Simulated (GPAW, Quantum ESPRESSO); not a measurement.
# ZnNi (Pm-3m): the Ni K absorption edge, part 4 of 4

Do two independent programs agree on the Ni K edge of ZnNi (Pm-3m)? The same cell and functional are run with XSpectra and with GPAW.

Quantum ESPRESSO 7.5 and GPAW 26.7.0; core-hole supercells, plane-wave PAW LDA.

So far. Step 9 (Ground state of the crystal (GPAW)): The mesh shows no gap, so the system is treated as a metal and the core electron is put at the Fermi level (neutral cell). Step 10 (Spectrum without a core hole, Ni atom 2 (GPAW)): Main maxima below 30 eV (height): 1.3 eV (0.54), 16.9 eV (1.72) and 26.5 eV (1.01). 

The database entry behind the starting cell is an old determination (1936), so it need not match the best structure at ambient conditions.

## 12. Spectrum with XCH, Ni atom 2 (GPAW)

Level of this step: X-ray absorption from dipole matrix elements to empty bands, plane-wave PAW LDA (GPAW).

The holes are 5.8 Å apart. The excited electron is kept in the cell, where it fills the lowest empty states and screens the hole. After the field has converged, empty bands are computed with the density fixed and the dipole matrix elements are summed.

File xas.py:

```python
import numpy as np
from ase import Atoms
from ase.parallel import parprint, paropen
from gpaw import GPAW, PW, FermiDirac, Mixer, MixerDif, setup_paths
from gpaw.test import gen
setup_paths.insert(0, '.')
gen('Ni', name='fch1s', xcname='LDA', corehole=(1, 0, 1), write_xml=True)
from gpaw.mpi import world
world.barrier()

atoms = Atoms('Zn8Ni8',
    cell=[[5.8166, 0, 0],
     [0, 5.8166, 0],
     [0, 0, 5.8166]],
    scaled_positions=[[0.25, 0.25, 0.25],
     [0.25, 0.25, 0.75],
     [0.25, 0.75, 0.25],
     [0.75, 0.25, 0.25],
     [0.25, 0.75, 0.75],
     [0.75, 0.25, 0.75],
     [0.75, 0.75, 0.25],
     [0.75, 0.75, 0.75],
     [0, 0, 0],
     [0, 0, 0.5],
     [0, 0.5, 0],
     [0.5, 0, 0],
     [0, 0.5, 0.5],
     [0.5, 0, 0.5],
     [0.5, 0.5, 0],
     [0.5, 0.5, 0.5]],
    magmoms=[0.0, 0.0, 0.0, 0.0, 0.0, 0.0, 0.0, 0.0, 2.0, 2.0, 2.0, 2.0, 2.0, 2.0, 2.0, 2.0],
    pbc=True)
atoms.calc = calc = GPAW(legacy_gpaw=True, mode=PW(500), xc='LDA', setups={8: 'fch1s'},
    kpts={'size': (4, 4, 4), 'gamma': True}, occupations=FermiDirac(0.1),
    charge=-1, mixer=MixerDif(0.05, 8, 50), maxiter=150,
    convergence={'density': 0.0001}, txt='scf.txt')
energy = atoms.get_potential_energy() + calc.get_reference_energy()
ef = calc.get_fermi_level()
out = dict(energy=energy, fermi=ef, forces=atoms.get_forces().tolist(), magmoms=atoms.get_magnetic_moments().tolist())
parprint(f'all-electron energy {energy:.4f} eV, Fermi level {ef:.4f} eV')
ev = np.array([[calc.get_eigenvalues(k, s) for k in range(len(calc.get_ibz_k_points()))] for s in range(calc.get_number_of_spins())])
out['homo'], out['lumo'], out['counts'] = ev[ev < ef].max(), ev[ev > ef].min(), sorted(set((ev < ef).sum((0, 2)).tolist()))
out['filled'] = (ev[:, 0] < ef).sum(1).tolist()

from ase.units import Ha
from gpaw.xas import dipole_matrix_elements
nb = int(calc.get_number_of_electrons() / 2) + 160
top, nb = nb, nb + 8 + nb // 12
nscf = calc.fixed_density(kpts={'size': (6, 6, 6), 'gamma': True}, nbands=nb,
    convergence={'bands': top, 'eigenstates': 1e-5}, maxiter=60, txt='nscf.txt')
cell = atoms.cell.array
ops = [cell.T @ U.T @ np.linalg.inv(cell.T) for U in nscf.wfs.kd.symmetry.op_scc]
E = np.arange(-6, 34, 0.1)
fwhm = np.interp(E, [4, 25], [1.44, 3.5])
Y, X, zero, highest = 0, 0, 1e9, 1e9
for spin in range(nscf.get_number_of_spins()):
    wfs = nscf.wfs
    A = dipole_matrix_elements(wfs.setups[8])
    eps = np.zeros((wfs.kd.nibzkpts, nb))
    d = np.zeros((3, A.shape[1], wfs.kd.nibzkpts, nb), complex)
    for kpt in wfs.kpt_u:
        if kpt.s == spin and 8 in kpt.P_ani:
            eps[kpt.k] = kpt.eps_n * Ha
            d[:, :, kpt.k] = (kpt.weight * wfs.nspins / 2) ** 0.5 * np.inner(A, kpt.P_ani[8])
    world.sum(eps)
    world.sum(d)
    T = np.einsum('amkn,bmkn->abkn', d, d.conj()).real
    T = sum(np.einsum('ai,ijkn,bj->abkn', R, T, R) for R in ops) / len(ops)
    empty = eps > ef
    zero, highest = min(zero, eps[empty].min()), min(highest, eps[:, top - 1].min())
    lines = [(eps, T, empty)] if spin == 0 else lines + [(eps, T, empty)]
for eps, T, empty in lines:
    f = np.einsum('aakn->akn', T).reshape(3, -1)
    x = eps.ravel() - zero
    w = np.interp(x, E, fwhm) / 2.35482
    g = np.exp(-0.5 * ((E[:, None] - x) / w) ** 2) / (w * (2 * np.pi) ** 0.5)
    Y = Y + (f * empty.ravel()) @ g.T
    X = X + (f * ~empty.ravel()) @ g.T
out.update(E=E.round(2).tolist(), xas=Y.tolist(), xes=X.tolist(), zero=zero, valid=highest - zero, nk=len(eps), nb=nb)
for i in range(0, len(E), 10):
    parprint(f'{E[i]:7.2f}', *(f'{v:10.3e}' for v in Y[:, i]))
import json
with paropen('out.json', 'w') as f:
    json.dump(out, f)
```

The run is started by

```console
$ OMP_NUM_THREADS=1 mpirun -n 4 gpaw python xas.py
```

Numbers of over 12 decimals in the logs are rounded to 6 here.

Log:

```text
Input parameters:
  charge: -1
  convergence: {density: 0.0001}
  kpts: {gamma: True,
         size: (4, 4, 4)}
  maxiter: 150
  mixer: {backend: pulay,
          beta: 0.05,
          method: difference,
          nmaxold: 8,
          weight: 50}
  mode: {ecut: 500.0,
         name: pw}
  occupations: {fixmagmom: False,
                name: fermi-dirac,
                width: 0.1}
  setups: {8: fch1s}

Initialize ...

[... PAW data sets ...]

Reference energy: -712351.592942  # eV

Spin-polarized calculation.
Initial magnetic moment: 16.000000

[... convergence settings ...]
Symmetries present (total): 48
  [... symmetry matrices ...]

64 k-points: 4 x 4 x 4 Monkhorst-Pack grid + [1/8,1/8,1/8]
10 k-points in the irreducible part of the Brillouin zone
       k-points in crystal coordinates                weights
   0:     0.00000000    0.00000000    0.00000000          1/64
   1:     0.25000000    0.00000000    0.00000000          6/64
   2:     0.25000000    0.25000000    0.00000000         12/64
   3:     0.25000000    0.25000000    0.25000000          8/64
   4:     0.50000000    0.00000000    0.00000000          3/64
   5:     0.50000000    0.25000000    0.00000000         12/64
   6:     0.50000000    0.25000000    0.25000000         12/64
   7:     0.50000000    0.50000000    0.00000000          3/64
   8:     0.50000000    0.50000000    0.25000000          6/64
   9:     0.50000000    0.50000000    0.50000000          1/64

Wave functions: Plane wave expansion
  Cutoff energy: 500.000 eV
  Number of coefficients (min, max): 4896, 5030
  Pulay-stress correction: 0.000000 eV/Ang^3 (de/decut=0.000000)
  Using FFTW library
  Wavefunction extrapolation:
    Improved wavefunction reuse through dual PAW basis

Occupation numbers: Fermi-Dirac:
  width: 0.1000  # eV

Eigensolver
   Davidson(niter=2)

Densities:
  Coarse grid: 30*30*30 grid
  Fine grid: 60*60*60 grid
  Total Charge: 0.000000

Density mixing:
  Method: difference
  Backend: pulay
  Linear mixing parameter: 0.05
  old densities: 8
  Width of damping distribution: 1.1
  Damping of long wavelength oscillations: 50

[... Hamiltonian set-up ...]
Number of atoms: 16
Number of atomic orbitals: 168
Number of bands in calculation: 149
Number of valence electrons: 225
Bands to converge: occupied

... initialized

Initializing position-dependent things.

Density initialized from atomic densities
Creating initial wave functions:
  149 bands from LCAO basis set

Positions:
   0 Zn     1.454150    1.454150    1.454150    ( 0.0000,  0.0000,  0.0000)
   1 Zn     1.454150    1.454150    4.362450    ( 0.0000,  0.0000,  0.0000)
   2 Zn     1.454150    4.362450    1.454150    ( 0.0000,  0.0000,  0.0000)
   3 Zn     4.362450    1.454150    1.454150    ( 0.0000,  0.0000,  0.0000)
   4 Zn     1.454150    4.362450    4.362450    ( 0.0000,  0.0000,  0.0000)
   5 Zn     4.362450    1.454150    4.362450    ( 0.0000,  0.0000,  0.0000)
   6 Zn     4.362450    4.362450    1.454150    ( 0.0000,  0.0000,  0.0000)
[...]
13 Ni     2.908300    0.000000    2.908300    ( 0.0000,  0.0000,  2.0000)
  14 Ni     2.908300    2.908300    0.000000    ( 0.0000,  0.0000,  2.0000)
  15 Ni     2.908300    2.908300    2.908300    ( 0.0000,  0.0000,  2.0000)

Unit cell:
           periodic     x           y           z      points  spacing
  1. axis:    yes    5.816600    0.000000    0.000000    30     0.1939
  2. axis:    yes    0.000000    5.816600    0.000000    30     0.1939
  3. axis:    yes    0.000000    0.000000    5.816600    30     0.1939

  Lengths:   5.816600   5.816600   5.816600
  Angles:   90.000000  90.000000  90.000000

Effective grid spacing dv^(1/3) = 0.1939

iter:   1  -145.129482                   +16.0623
iter:   2  -142.145833   -0.29  -1.53    +7.2277
iter:   3  -133.861229   -0.60  -1.62    +1.4671
iter:   4  -131.961228   -1.86  -1.66    +1.1365
[...]
Dipole moment: (-0.000000, -0.000000, -0.000000) |e|*Ang

Total magnetic moment: (0.000000, 0.000000, -0.008669)
Local magnetic moments:
   0 Zn ( 0.000000,  0.000000,  0.000124)
   1 Zn ( 0.000000,  0.000000,  0.000124)
   2 Zn ( 0.000000,  0.000000,  0.000124)
   3 Zn ( 0.000000,  0.000000,  0.000124)
   4 Zn ( 0.000000,  0.000000,  0.000124)
   5 Zn ( 0.000000,  0.000000,  0.000124)
   6 Zn ( 0.000000,  0.000000,  0.000124)
   7 Zn ( 0.000000,  0.000000,  0.000124)
   8 Ni ( 0.000000,  0.000000, -0.008625)
   9 Ni ( 0.000000,  0.000000,  0.000621)
  10 Ni ( 0.000000,  0.000000,  0.000621)
  11 Ni ( 0.000000,  0.000000,  0.000621)
  12 Ni ( 0.000000,  0.000000, -0.000199)
  13 Ni ( 0.000000,  0.000000, -0.000199)
  14 Ni ( 0.000000,  0.000000, -0.000199)
  15 Ni ( 0.000000,  0.000000,  0.000088)

Energy contributions relative to reference atoms: (reference = -712351.592942)

Kinetic:        +59.548998
Potential:      -31.641268
External:        +0.000000
XC:            -159.458002
Entropy (-ST):   -0.238324
Local:           +0.065954
SIC:             +0.000000
--------------------------
Free energy:   -131.722642
Extrapolated:  -131.603480

Spin contamination: 14.389881 electrons
Showing only first 2 kpts
                      Up                     Down
 Kpt  Band  Eigenvalues  Occupancy  Eigenvalues  Occupancy
  0   110      6.43449    0.99985      6.43454    0.99985
  0   111      6.73804    0.99689      6.73837    0.99688
  0   112      6.77074    0.99569      6.77057    0.99570
  0   113      6.77074    0.99569      6.77057    0.99570

  1   110      6.88475    0.98665      6.88089    0.98715
  1   111      6.96040    0.97197      6.96032    0.97200
  1   112      7.14347    0.84755      7.14350    0.84751
  1   113      7.14646    0.84365      7.14435    0.84640

Fermi level: 7.31502

No gap
No difference between direct/indirect transitions

Forces in eV/Ang:
  0 Zn    0.12724    0.12724    0.12724
  1 Zn    0.12724    0.12724   -0.12724
  2 Zn    0.12724   -0.12724    0.12724
  3 Zn   -0.12724    0.12724    0.12724
  4 Zn    0.12724   -0.12724   -0.12724
  5 Zn   -0.12724    0.12724   -0.12724
  6 Zn   -0.12724   -0.12724    0.12724
[...]
13 Ni    0.00000    0.00000    0.00000
 14 Ni   -0.00000    0.00000    0.00000
 15 Ni   -0.00000   -0.00000   -0.00000
Scalar-relativistic atomic LDA calculation for Ni (Nickel, Z=28)
Core hole in 1s state (1s occupation: 1.0)
600 radial gridpoints.
|------------------------------------------------|
|------------------------------------------------|
[... the atom generator's iteration count ...]

Energy contributions:
-------------------------
Kinetic:    +1223.879998
XC:           -53.069850
Potential:  -2381.487479
-------------------------
Total:      -1210.677332

state      eigenvalue         ekin         rmax
-----------------------------------------------
1s^1.0 :  -313.251645   396.006150        0.035
2s^2.0 :   -38.906168    76.597504        0.200
2p^6.0 :   -34.441347    76.049442        0.159
3s^2.0 :    -4.869961    17.150216        0.620
3p^6.0 :    -3.433483    15.489639        0.618
3d^8.0 :    -0.952222    10.900287        0.583
4s^2.0 :    -0.570148     1.970813        1.987
4p^0.0 :    -0.336120     1.272665        2.418
-----------------------------------------------
(units: Bohr and Hartree)

Generating PAW setup
Kinetic energy of the core from tauc = 1048.795935
Cutoffs:
rc(s)=2.200
rc(p)=2.280
rc(d)=2.150
rc(vbar)=2.220
rc(comp)=2.180
rc(nct)=2.280

Kinetic energy of the core states: 1039.798244
Charge: 1.0
Core electrons: 11.0
Valence electrons: 16.0
Pseudo-core charge: 0.029719
Shape function alpha=2.104
Pseudo-electron charge 3.652668
state    eigenvalue         norm
--------------------------------
4s(2) :    -0.570148     1.118509
*s    :     0.429852
3p(6) :    -3.433483     0.035119
4p(0) :    -0.336120     1.018635
3d(8) :    -0.952222     0.146902
*d    :     0.047778
--------------------------------

Diagonalizing with gridspacing h=0.050

state   all-electron     PAW
-------------------------------
4s:      -0.570148    -0.570533
3p:      -3.433483    -3.434132
3d:      -0.952222    -0.952912
*f:                   -0.019534
-------------------------------
all-electron energy -712483.1964 eV, Fermi level 7.3150 eV
  -6.00  1.361e-29  1.361e-29  1.361e-29
  -5.00  3.928e-23  3.928e-23  3.928e-23
  -4.00  8.177e-18  8.177e-18  8.177e-18
  -3.00  1.251e-13  1.251e-13  1.251e-13
  -2.00  1.446e-10  1.446e-10  1.446e-10
  -1.00  1.340e-08  1.340e-08  1.340e-08
  -0.00  1.220e-07  1.220e-07  1.220e-07
[...]
31.00  3.359e-07  3.359e-07  3.359e-07
  32.00  3.580e-07  3.580e-07  3.580e-07
  33.00  3.748e-07  3.748e-07  3.748e-07
[key lines of the parts left out:]
Converged after 20 iterations.
```

The Ni K spectrum, Ni atom 2, excited-electron core hole (neutral cell) (energy from the lowest empty level; intensity scaled to a mean of 1 over the first 20 eV):

| E (eV) | intensity |
| --- | --- |
| -2.0 | 0.00 |
| -1.5 | 0.01 |
| -1.0 | 0.04 |
| -0.5 | 0.14 |
| 0.0 | 0.34 |
| 0.5 | 0.51 |
| 1.0 | 0.57 |
| 1.5 | 0.54 |
| 2.0 | 0.49 |
| 2.5 | 0.44 |
| 3.0 | 0.40 |
| 3.5 | 0.42 |
| 4.0 | 0.55 |
| 4.5 | 0.68 |
| 5.0 | 0.77 |
| 5.5 | 0.82 |
| 6.0 | 0.86 |
| 6.5 | 0.90 |
| 7.0 | 0.94 |
| 7.5 | 0.97 |
| 8.0 | 0.99 |
| 8.5 | 1.01 |
| 9.0 | 1.01 |
| 9.5 | 1.00 |
| 10.0 | 1.01 |
| 10.5 | 1.01 |
| 11.0 | 1.01 |
| 11.5 | 1.01 |
| 12.0 | 1.03 |
| 12.5 | 1.07 |
| 13.0 | 1.13 |
| 13.5 | 1.20 |
| 14.0 | 1.29 |
| 14.5 | 1.39 |
| 15.0 | 1.48 |
| 15.5 | 1.55 |
| 16.0 | 1.60 |
| 16.5 | 1.62 |
| 17.0 | 1.61 |
| 17.5 | 1.54 |
| 18.0 | 1.43 |
| 18.5 | 1.29 |
| 19.0 | 1.14 |
| 19.5 | 1.00 |
| 20.0 | 0.90 |
| 20.5 | 0.83 |
| 21.0 | 0.78 |
| 21.5 | 0.75 |
| 22.0 | 0.73 |
| 22.5 | 0.72 |
| 23.0 | 0.74 |
| 23.5 | 0.76 |
| 24.0 | 0.80 |
| 24.5 | 0.85 |
| 25.0 | 0.88 |
| 25.5 | 0.91 |
| 26.0 | 0.92 |
| 26.5 | 0.93 |
| 27.0 | 0.93 |
| 27.5 | 0.92 |
| 28.0 | 0.91 |
| 28.5 | 0.90 |
| 29.0 | 0.89 |
| 29.5 | 0.88 |
| 30.0 | 0.89 |
| 30.5 | 0.90 |
| 31.0 | 0.92 |
| 31.5 | 0.95 |
| 32.0 | 0.99 |

Main maxima below 30 eV (height): 1.0 eV (0.57), 16.6 eV (1.62) and 26.7 eV (0.93). 

The total-energy difference is 8311.52 eV.

## 13. The two programs side by side

The line shapes differ (Lorentzian half width 0.72 eV up to 4 eV, rising linearly to 1.75 eV at 25 eV (not a setting of the program: the run's 0.72 eV curve was folded afterwards with a further Lorentzian above 4 eV), against Gaussian full width 1.44 eV up to 4 eV, rising linearly to 3.5 eV at 25 eV), so both get a further Gaussian of 1.5 eV full width before they are compared; the Lorentzian tails remain.

| E (eV) | XSpectra | GPAW |
| --- | --- | --- |
| -2.00 | 0.09 | 0.01 |
| -1.25 | 0.13 | 0.05 |
| -0.50 | 0.21 | 0.19 |
| 0.25 | 0.32 | 0.39 |
| 1.00 | 0.40 | 0.51 |
| 1.75 | 0.43 | 0.50 |
| 2.50 | 0.46 | 0.46 |
| 3.25 | 0.49 | 0.46 |
| 4.00 | 0.56 | 0.56 |
| 4.75 | 0.68 | 0.70 |
| 5.50 | 0.77 | 0.81 |
| 6.25 | 0.83 | 0.88 |
| 7.00 | 0.88 | 0.93 |
| 7.75 | 0.92 | 0.98 |
| 8.50 | 0.96 | 1.00 |
| 9.25 | 0.99 | 1.01 |
| 10.00 | 1.02 | 1.01 |
| 10.75 | 1.05 | 1.01 |
| 11.50 | 1.08 | 1.02 |
| 12.25 | 1.13 | 1.06 |
| 13.00 | 1.21 | 1.14 |
| 13.75 | 1.29 | 1.25 |
| 14.50 | 1.38 | 1.38 |
| 15.25 | 1.48 | 1.50 |
| 16.00 | 1.58 | 1.58 |
| 16.75 | 1.59 | 1.59 |
| 17.50 | 1.51 | 1.51 |
| 18.25 | 1.39 | 1.35 |
| 19.00 | 1.29 | 1.15 |
| 19.75 | 1.21 | 0.97 |
| 20.50 | 1.13 | 0.85 |
| 21.25 | 1.07 | 0.78 |
| 22.00 | 1.03 | 0.74 |
| 22.75 | 1.01 | 0.74 |
| 23.50 | 1.02 | 0.77 |
| 24.25 | 1.06 | 0.82 |
| 25.00 | 1.12 | 0.87 |
| 25.75 | 1.17 | 0.91 |
| 26.50 | 1.21 | 0.92 |
| 27.25 | 1.21 | 0.92 |
| 28.00 | 1.19 | 0.91 |
| 28.75 | 1.18 | 0.90 |
| 29.50 | 1.19 | 0.89 |
| 30.25 | 1.23 | 0.90 |
| 31.00 | 1.29 | 0.93 |
| 31.75 | 1.34 | 0.97 |

|  | XSpectra | GPAW |
| --- | --- | --- |
| k mesh of the spectrum | 4×4×4 | 6×6×6 |
| cutoff (eV) | 639 | 500 |
| highest intensity below 24 eV after the common broadening, eV (height) | 16.4 (1.60) | 16.5 (1.59) |
| zero, corrected photon energy (eV) | 8315.0 | 8311.5 |
| core time, hole field and spectrum | 20 min | – |

## 14. With and without the hole

XSpectra's curves. Both curves are counted from their own zero, so only the shift of weight within the empty states shows.

| E (eV) | no hole | XCH |
| --- | --- | --- |
| -2.0 | 0.06 | 0.07 |
| -1.0 | 0.10 | 0.11 |
| 0.0 | 0.23 | 0.26 |
| 1.0 | 0.38 | 0.39 |
| 2.0 | 0.41 | 0.42 |
| 3.0 | 0.41 | 0.41 |
| 4.0 | 0.46 | 0.49 |
| 5.0 | 0.62 | 0.68 |
| 6.0 | 0.71 | 0.74 |
| 7.0 | 0.81 | 0.84 |
| 8.0 | 0.88 | 0.91 |
| 9.0 | 0.92 | 0.95 |
| 10.0 | 0.95 | 0.99 |
| 11.0 | 1.02 | 1.04 |
| 12.0 | 1.00 | 1.01 |
| 13.0 | 1.18 | 1.23 |
| 14.0 | 1.28 | 1.32 |
| 15.0 | 1.35 | 1.39 |
| 16.0 | 1.74 | 1.82 |
| 17.0 | 2.02 | 1.85 |
| 18.0 | 1.67 | 1.45 |
| 19.0 | 1.44 | 1.35 |
| 20.0 | 1.33 | 1.17 |
| 21.0 | 1.21 | 1.10 |
| 22.0 | 1.05 | 0.94 |
| 23.0 | 0.98 | 0.94 |
| 24.0 | 1.03 | 0.96 |
| 25.0 | 1.17 | 1.19 |
| 26.0 | 1.48 | 1.42 |
| 27.0 | 1.39 | 1.33 |
| 28.0 | 1.35 | 1.25 |
| 29.0 | 1.18 | 1.10 |
| 30.0 | 1.19 | 1.15 |
| 31.0 | 1.41 | 1.40 |
| 32.0 | 1.59 | 1.52 |

With each curve scaled to its own mean, the area from −2 to 6 eV with the hole is 3.1 against 3.0, and the centre of weight from −1 to 20 eV moves by -0.2 eV (first and strongest maxima below 20 eV: 16.9 eV (2.04) without the hole, 16.7 eV (1.96) with it), a small effect on these measures.

## 15. Runs not followed above

These runs aren't followed: redraws of a spectrum that repeat one shown, runs with a planted fault or a state judged unsound, or a program's part that gave no sound spectrum.

| program | step | status | elapsed |
| --- | --- | --- | --- |
| Quantum ESPRESSO | no core hole, redrawn | converged | 4.6 s |
| Quantum ESPRESSO | spectrum with XCH, redrawn | converged | 1.2 s |

## 16. What came out

| Quantity | Value |
| --- | --- |
| absorber and edge | Ni K, atom 2 of the ground-state input (counted from 1) |
| surroundings | 8 Zn at 2.52 Å and 6 Ni at 2.91 Å (cube and octahedron, as in bcc, site symmetry m-3m) |
| highest intensity below 24 eV (XSpectra, narrow line) | 16.7 eV above the zero, height 1.96 |
| photon energy of the zero, with the added terms | 8315.0 eV (raw 8343.8 eV; LDA puts this hole about 18 eV below PBE, itself good to a few eV) |

In words: The two programs agree closely: 7 % r.m.s. remains over the first 14 eV after a relative shift of 0.0 eV, and their photon-energy zeros differ by 3.5 eV. An offset of the zeros of this size is more than meshes or line shapes can give; the atomic core treatment of the two data sets is the likely place. In XSpectra the Ni K edge of atom 2, with 8 Zn at 2.52 Å and 6 Ni at 2.91 Å (cube and octahedron, as in bcc, site symmetry m-3m), has its highest intensity of the first 24 eV at 16.7 eV above the zero, near 8332 eV in photon energy (LDA puts this hole about 18 eV below PBE, itself good to a few eV), 2.0 times the mean level of the first 20 eV (Lorentzian half width 0.72 eV). In XSpectra: With each curve scaled to its own mean, the area from −2 to 6 eV with the hole is 3.1 against 3.0, and the centre of weight from −1 to 20 eV moves by -0.2 eV (first and strongest maxima below 20 eV: 16.9 eV (2.04) without the hole, 16.7 eV (1.96) with it), a small effect on these measures. In GPAW: With each curve scaled to its own mean, the area from −2 to 6 eV with the hole is 3.6 against 3.3, and the centre of weight from −1 to 20 eV moves by -0.3 eV (first and strongest maxima below 20 eV: 1.3 eV (0.54) and 16.9 eV (1.72) without the hole, 1.0 eV (0.57) and 16.6 eV (1.62) with it), a small effect on these measures. The quadrupole part peaks at 4.0 eV with 0.4 % of the dipole spectrum's mean level. 3 further runs of this session are left out of this account as redundant. XSpectra leaves a spike where filled states are cut (about half a line width round xe0); it is interpolated away in tables and plots. Quadrupole 1s→3d transitions, which feed the pre-edge, are not in the dipole spectrum. The starting moments shrank to 0.00 μB or less, so this is hardly a magnetic state. The holes are only 5.8 Å apart, so the shape is probably not converged with cell size; no larger cell was run here. Lifetime broadening is put in by hand, and intensities beyond about 20 eV depend on it and on the partial waves. The structure is a published determination, not relaxed.

[Banner, clock and machine lines of the logs are left out without a mark of their own.]

[Logs are printed without paths, hosts, clocks, repeated set-up lines and the standing remarks that a program may print on its own settings, such as how far it seeks lower states.]

[Hosts, paths, dates, database ids (printed as entryN), source tags and the programs' standing remarks are cut or masked in the printed files.]

[Lists of maxima count a maximum above −3 eV only where it reaches 4 % of the highest in the window and stands out from its surroundings by 2 % of it (1.5 % where it reaches 55 %); shoulders and weaker maxima are passed over, and of the rest the first, up to two pre-edge ones and the few strongest are named.]
